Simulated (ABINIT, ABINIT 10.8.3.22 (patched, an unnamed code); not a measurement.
# A GW chain in ABINIT: CaS (Oldhamite)

How does a plane-wave GW calculation on CaS (Oldhamite) run from the first input to the gap?

Program: ABINIT 10.8.3.22 (patched build). Level of theory: LDA and many-body steps on it, plane waves. Results are calculated unless marked as measured.

Most raw output is cut from this account.

The database entry behind the starting cell differs from later determinations by our own check (0.1 to 0.3 % short, probably kX units), so it need not match the best structure at ambient conditions.

### Step 1. The starting structure

It takes space group Fm-3m (No. 225, cubic). The conventional cell has a = 5.686 Å, b = 5.686 Å, c = 5.686 Å, α = 90.00°, β = 90.00°, γ = 90.00°. Nearest to Ca lie 6 S at 2.84 Å. S has 6 Ca at 2.84 Å nearest. Farther neighbours and most contacts between anions are not listed.

Coordinates:

```cif
data_structure
_symmetry_space_group_name_H-M 'P 1'
_symmetry_Int_Tables_number 1
_cell_length_a 4.0206
_cell_length_b 4.0206
_cell_length_c 4.0206
_cell_angle_alpha 60.000
_cell_angle_beta 60.000
_cell_angle_gamma 60.000
_cell_volume 45.96
loop_
_atom_site_label
_atom_site_type_symbol
_atom_site_fract_x
_atom_site_fract_y
_atom_site_fract_z
_atom_site_occupancy
Ca1 Ca 0.00000 0.00000 0.00000 1
S2 S 0.50000 0.50000 0.50000 1
```

The cell and positions come from the Crystallography Open Database and are kept as given unless a step says otherwise.

### Step 2. Ground state

This step: ABINIT 10.8.3.22 (patched build); DFT, LDA, plane waves, norm-conserving pseudopotentials.

The ground-state density comes first.

run.abi

```
acell 3*1.0 Angstrom
rprim 
  -0.000000000000 2.843000000000 2.843000000000
  2.843000000000 -0.000000000000 2.843000000000
  2.843000000000 2.843000000000 -0.000000000000
ntypat 2
znucl 20 16
natom 2
typat 1 2
xred 
  0.000000000000 0.000000000000 0.000000000000
  0.500000000000 0.500000000000 0.500000000000
pp_dirpath "pseudos"
pseudos "Ca.upf, S.upf"
ecut 30
ngkpt 6 6 6
nshiftk 1
shiftk 0 0 0
kptopt 1
chksymbreak 0
nband 13
occopt 1
tolvrs 1e-10
nstep 60
prtwf 0
optforces 0
optstress 0
indata_prefix "in"
outdata_prefix "out"
tmpdata_prefix "tmp"
```

The run is started by

```bash
abinit run.abi > log
```

Run time: 12 s. Hardware: 1 MPI rank of Arm Neoverse V2, shared host; peak memory 0.08 GiB.

This step gave:

```yaml
total_energy: -1357.8079 eV
gap: 2.141 eV
k_of_the_valence_top: 0, 0, 0
k_of_the_conduction_bottom: 0.5, 0.5, 0
least_direct_gap: 2.965 eV
```

The gap is indirect, with the least direct gap 0.82 eV higher.

### Step 3. Bands along the symmetry lines

Levels along a band path, at the cheap level, show where the edges lie and whether the meshes to come will hold them.

run.abi

```
acell 3*1.0 Angstrom
rprim 
  -0.000000000000 2.843000000000 2.843000000000
  2.843000000000 -0.000000000000 2.843000000000
  2.843000000000 2.843000000000 -0.000000000000
ntypat 2
znucl 20 16
natom 2
typat 1 2
xred 
  0.000000000000 0.000000000000 0.000000000000
  0.500000000000 0.500000000000 0.500000000000
pp_dirpath "pseudos"
pseudos "Ca.upf, S.upf"
ecut 30
iscf -2
irdden 1
kptopt 0
nkpt 50
kpt 
  0.00000000 0.00000000 0.00000000
  0.06250000 0.00000000 0.06250000
  0.12500000 0.00000000 0.12500000
  0.18750000 0.00000000 0.18750000
  0.25000000 0.00000000 0.25000000
  0.31250000 0.00000000 0.31250000
  0.37500000 0.00000000 0.37500000
  0.43750000 0.00000000 0.43750000
  0.50000000 0.00000000 0.50000000
  0.51562500 0.03125000 0.51562500
  0.53125000 0.06250000 0.53125000
  0.54687500 0.09375000 0.54687500
  0.56250000 0.12500000 0.56250000
  0.57812500 0.15625000 0.57812500
  0.59375000 0.18750000 0.59375000
  0.60937500 0.21875000 0.60937500
  0.62500000 0.25000000 0.62500000
  0.37500000 0.37500000 0.75000000
  0.32812500 0.32812500 0.65625000
  0.28125000 0.28125000 0.56250000
  0.23437500 0.23437500 0.46875000
  0.18750000 0.18750000 0.37500000
  0.14062500 0.14062500 0.28125000
  0.09375000 0.09375000 0.18750000
  0.04687500 0.04687500 0.09375000
  0.00000000 0.00000000 0.00000000
  0.06250000 0.06250000 0.06250000
  0.12500000 0.12500000 0.12500000
  0.18750000 0.18750000 0.18750000
  0.25000000 0.25000000 0.25000000
  0.31250000 0.31250000 0.31250000
  0.37500000 0.37500000 0.37500000
  0.43750000 0.43750000 0.43750000
  0.50000000 0.50000000 0.50000000
  0.50000000 0.46875000 0.53125000
  0.50000000 0.43750000 0.56250000
  0.50000000 0.40625000 0.59375000
  0.50000000 0.37500000 0.62500000
  0.50000000 0.34375000 0.65625000
  0.50000000 0.31250000 0.68750000
  0.50000000 0.28125000 0.71875000
  0.50000000 0.25000000 0.75000000
  0.50000000 0.21875000 0.71875000
  0.50000000 0.18750000 0.68750000
  0.50000000 0.15625000 0.65625000
  0.50000000 0.12500000 0.62500000
  0.50000000 0.09375000 0.59375000
  0.50000000 0.06250000 0.56250000
  0.50000000 0.03125000 0.53125000
  0.50000000 0.00000000 0.50000000
istwfk *1
nband 15
nbdbuf 2
tolwfr 1e-08
nstep 40
prtwf 0
prtvol 0
indata_prefix "in"
outdata_prefix "out"
tmpdata_prefix "tmp"
```

The run is started by

```bash
abinit run.abi > log
```

Wall time 26 s (1 MPI rank); peak memory 0.09 GiB.

This step gave:

| Item | Value |
| --- | --- |
| gap | 2.141 eV |
| k of the valence top | 0, 0, 0 |
| k of the conduction bottom | 0.5, 0, 0.5 |
| least direct gap | 2.965 eV |

The gap is 2.141 eV, as in the run before at this level.

The electronic bands at the labelled points (eV, zero at the top of the highest filled band; v1 is the highest filled band, c1 the lowest empty one):

```
    point      v4     v3     v2     v1    c1    c2    c3    c4
        Γ  -11.32   0.00   0.00   0.00  3.90  3.96  3.96  3.96
  halfway  -10.89  -2.03  -0.55  -0.55  2.90  4.98  5.01  5.73
        X  -10.68  -2.33  -0.82  -0.82  2.14  5.46  5.78  6.63
  halfway  -10.64  -2.27  -1.22  -0.90  2.56  5.74  6.16  6.51
        U  -10.57  -2.09  -1.93  -1.05  3.48  6.14  6.26  6.27
jump to K  -10.57  -2.09  -1.93  -1.05  3.48  6.14  6.26  6.27
  halfway  -10.80  -2.17  -0.93  -0.92  4.45  4.76  5.07  5.65
        Γ  -11.32   0.00   0.00   0.00  3.90  3.96  3.96  3.96
  halfway  -10.92  -1.89  -0.70  -0.70  4.08  4.78  4.78  6.05
        L  -10.48  -3.19  -1.20  -1.20  5.02  5.90  6.03  6.03
  halfway  -10.52  -2.71  -1.54  -1.20  4.80  5.12  6.27  6.61
        W  -10.55  -1.83  -1.83  -1.60  4.65  4.65  5.82  6.29
  halfway  -10.62  -2.21  -1.24  -1.24  2.97  5.66  6.15  6.44
        X  -10.68  -2.33  -0.82  -0.82  2.14  5.46  5.78  6.63
```

### Step 4. Empty states on the mesh, 4×4×4 mesh, 122 bands

The sums over transitions need many empty states on a uniform mesh; this step solves for them.

run.abi

```
acell 3*1.0 Angstrom
rprim 
  -0.000000000000 2.843000000000 2.843000000000
  2.843000000000 -0.000000000000 2.843000000000
  2.843000000000 2.843000000000 -0.000000000000
ntypat 2
znucl 20 16
natom 2
typat 1 2
xred 
  0.000000000000 0.000000000000 0.000000000000
  0.500000000000 0.500000000000 0.500000000000
pp_dirpath "pseudos"
pseudos "Ca.upf, S.upf"
ecut 30
ngkpt 4 4 4
nshiftk 1
shiftk 0 0 0
kptopt 1
chksymbreak 0
iscf -2
irdden 1
istwfk *1
nband 122
nbdbuf 10
tolwfr 1e-09
nstep 60
prtvol 0
indata_prefix "in"
outdata_prefix "out"
tmpdata_prefix "tmp"
```

The run is started by

```bash
abinit run.abi > log
```

It took 47 s on 1 MPI rank; peak memory 0.1 GiB.

This step gave:

| Item | Value |
| --- | --- |
| gap | 2.141 eV |
| k of the valence top | 0, 0, 0 |
| k of the conduction bottom | 0.5, 0.5, 0 |
| least direct gap | 2.965 eV |
| k points computed | 8 |
| lowest point of the top converged band, above the valence top | 85.6002 eV |

On this mesh the gap is 2.141 eV.

### Step 5. Screening, 4×4×4 mesh, 112 bands, screening to 176.9 eV

The RPA dielectric matrix is built and inverted for each q.

This step: RPA screening on LDA, plane waves, norm-conserving pseudopotentials.

run.abi: that of step 4 with these lines changed.

```diff
@@ -20,10 +20,11 @@
 chksymbreak 0
-iscf -2
-irdden 1
 istwfk *1
-nband 122
-nbdbuf 10
-tolwfr 1e-09
-nstep 60
-prtvol 0
+occopt 1
+irdwfk 1
+optdriver 3
+nband 112
+ecuteps 6.5
+inclvkb 2
+awtr 1
+symchi 1
 indata_prefix "in"
```

The run is started by

```bash
abinit run.abi > log
```

The job ended after 48 s (1 MPI rank; peak memory 0.38 GiB).

Numbers from this step:

- ε∞ with local fields, on this mesh, along the program's q direction: 5.426
- the same without local fields: 6.326
- plasma frequency: 21.91 eV
- plane waves in the screening matrix: 259

Local fields lower ε∞ by 14 %. On a Γ-centred mesh this coarse the value itself is usually too large, while a short band sum pulls it down.

### Step 6. Self-energy, 4×4×4 mesh, 112 bands, screening to 176.9 eV

The self-energy is evaluated for the states that the input lists, and the levels follow from it, in one-shot runs by the linearised quasiparticle equation.

This step: G0W0 on LDA, plane waves, norm-conserving pseudopotentials.

run.abi: that of step 5 with these lines changed.

```diff
@@ -23,8 +23,17 @@
 irdwfk 1
-optdriver 3
+optdriver 4
 nband 112
+gwcalctyp 0
+ecutsigx 30
+symsigma 1
+nkptgw 2
+kptgw 
+  0.0000000000 0.0000000000 0.0000000000
+  0.5000000000 0.5000000000 0.0000000000
+bdgw 
+  6 12
+  7 10
 ecuteps 6.5
-inclvkb 2
-awtr 1
-symchi 1
+irdscr 1
+ppmodel 1
 indata_prefix "in"
```

The run is started by

```bash
abinit run.abi > log
```

Elapsed: 33 s, on 1 MPI rank; peak memory 0.41 GiB.

This step gave:

```yaml
g0w0_gap_on_the_points_computed: 4.232 eV
starting_gap_on_the_mesh: 2.141 eV
k_of_the_valence_top: 0, 0, 0
k_of_the_conduction_bottom: 0.5, 0.5, 0
z_at_the_valence_top: 0.78
z_at_the_conduction_bottom: 0.816
least_direct_g0w0_gap_on_the_computed_points: 5.110 eV
```

The gap on the mesh goes from 2.14 eV to 4.23 eV, a correction of +2.09 eV.

Limits: finite bands, cutoff and mesh; coarse k mesh. v1 is the top filled band, c1 the lowest empty one. The levels before and after the correction (eV, zero at the valence-band top of each column):

```
           conduction bottom  valence top
Kohn-Sham               2.14         0.00
     G0W0               4.23         0.00
```

```
                       level  energy (eV)
Kohn-Sham            Γ v3-v1        0.000
Kohn-Sham               Γ c1        3.902
Kohn-Sham            Γ c2-c4        3.964
Kohn-Sham  (0.5 0.5 0) v2-v1       -0.824
Kohn-Sham     (0.5 0.5 0) c1        2.141
Kohn-Sham     (0.5 0.5 0) c2        5.464
     G0W0            Γ v3-v1        0.000
     G0W0               Γ c1        5.537
     G0W0            Γ c2-c4        6.484
     G0W0  (0.5 0.5 0) v2-v1       -0.878
     G0W0     (0.5 0.5 0) c1        4.232
     G0W0     (0.5 0.5 0) c2        8.418
```

### Step 7. Where the time went

Times are wall times on 1 MPI rank of Arm Neoverse V2, shared host, good to a factor of about two.

```
                          step  time  share  memory (GiB)
                  ground state  12 s    7 %          0.08
bands along the symmetry lines  26 s   16 %          0.09
      empty states on the mesh  47 s   28 %           0.1
                     screening  48 s   29 %          0.38
                   self-energy  33 s   20 %          0.41
```

### Step 8. Outcome

| Item | Value |
| --- | --- |
| LDA gap | 2.14 eV, indirect |
| G0W0 gap on the mesh | 4.23 eV |
| GW settings | 4×4×4 mesh, 112 bands, screening to 176.9 eV, Godby-Needs plasmon pole |
| known limits | not at the basis limit; coarse k mesh |

**Reading.** G0W0 moves the gap on the mesh from 2.14 eV to 4.23 eV (+2.09 eV), with Z of 0.78 and 0.82 at the edges. Local fields lower the RPA ε∞ on this mesh from 6.33 to 5.43; a Γ-centred mesh this coarse tends to raise both, most where the direct gap is narrow, while a short band sum lowers them. Only 2 of the mesh's irreducible points were corrected, so a valley elsewhere could overtake. Bands and cutoff are finite, so the gap is not at the basis limit. The miss can reach some tenths of an eV and take either sign; the mesh is an error of its own. In the G0W0 run levels were corrected at 2 k points alone, so a gap called «on the mesh» is the least over those, and an edge elsewhere would be missed. The 4×4×4 mesh is coarse for this cell, which bears on the long-range parts of exchange and screening.

[Paths, hosts, dates, memory and timing lines, banners, echoed tables and standing remarks are left out of the program output.]

[Logs are printed without paths, hosts, clocks, repeated set-up lines and the standing remarks that a program may print on its own settings, such as how far it seeks lower states.]

[Runs of the session that timed out or met a known fault of the program may be left out.]

[Hosts, paths, dates, database ids (printed as entryN), source tags and the programs' standing remarks are cut or masked in the printed files.]

[G0W0 gaps are taken among the corrected bands and points alone; a level outside them can change the order at an edge.]

[Where the unnamed code stands beside ABINIT at settings called matched, ABINIT's density can come from a denser mesh and the files from another edition; pairs whose starting gaps differed by over 0.03 eV were left out, so agreement reads better than it is.]
